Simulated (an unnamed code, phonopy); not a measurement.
```
How CaO (Lime, Fm-3m) expands on warming
1.0
     0.00000    2.35395    2.35395
     2.35395    0.00000    2.35395
     2.35395    2.35395    0.00000
Ca O
1 1
Direct
  0.00000 0.00000 0.00000
  0.50000 0.50000 0.50000
# method: DFT LDA, scalar-relativistic, plane waves, PAW
# program: the unnamed code and phonopy 4.10.0
# settings of one run: cutoff 487.2 eV, 12×12×12 k-mesh, fixed occupations, highest temperature 1200 K, menu sort converge, 6×6×6 q-mesh
# cost: 7 runs, 22 min in all on 8 threads of AMD EPYC 7R43, shared host (the runs of this entry)
# notes: The program’s warnings: thermal expansion settings.
# settings of these figures: LDA, 487.2 eV, k 12×12×12, q 6×6×6
# volume expansion coefficient at 298 K: 34.91 1e-6/K
# C_P at 298 K: 21.28 J/mol-atom/K
# entropy at 298 K: 19.79 J/mol-atom/K
# isothermal bulk modulus at 298 K: 120.2 GPa
# Grüneisen parameter at 298 K: 1.597
# volume at 298 K: 13.22 Å³/atom
# principal linear expansion coefficients at 298 K: 11.64, 11.64, 11.64 1e-6/K
```

[Logs are printed without paths, hosts, clocks, repeated set-up lines and the standing remarks that a program may print on its own settings, such as how far it seeks lower states.]

[Hosts, paths, dates, database ids (printed as entryN), source tags and the programs' standing remarks are cut or masked in the printed files.]

[A step with changed settings may run another functional than the one named; its input shows which.]

[Pressures of single members of a volume series are the stress at the run's cutoff; with an incomplete basis they can lie off −dE/dV of the same runs, and they are not shown converged.]
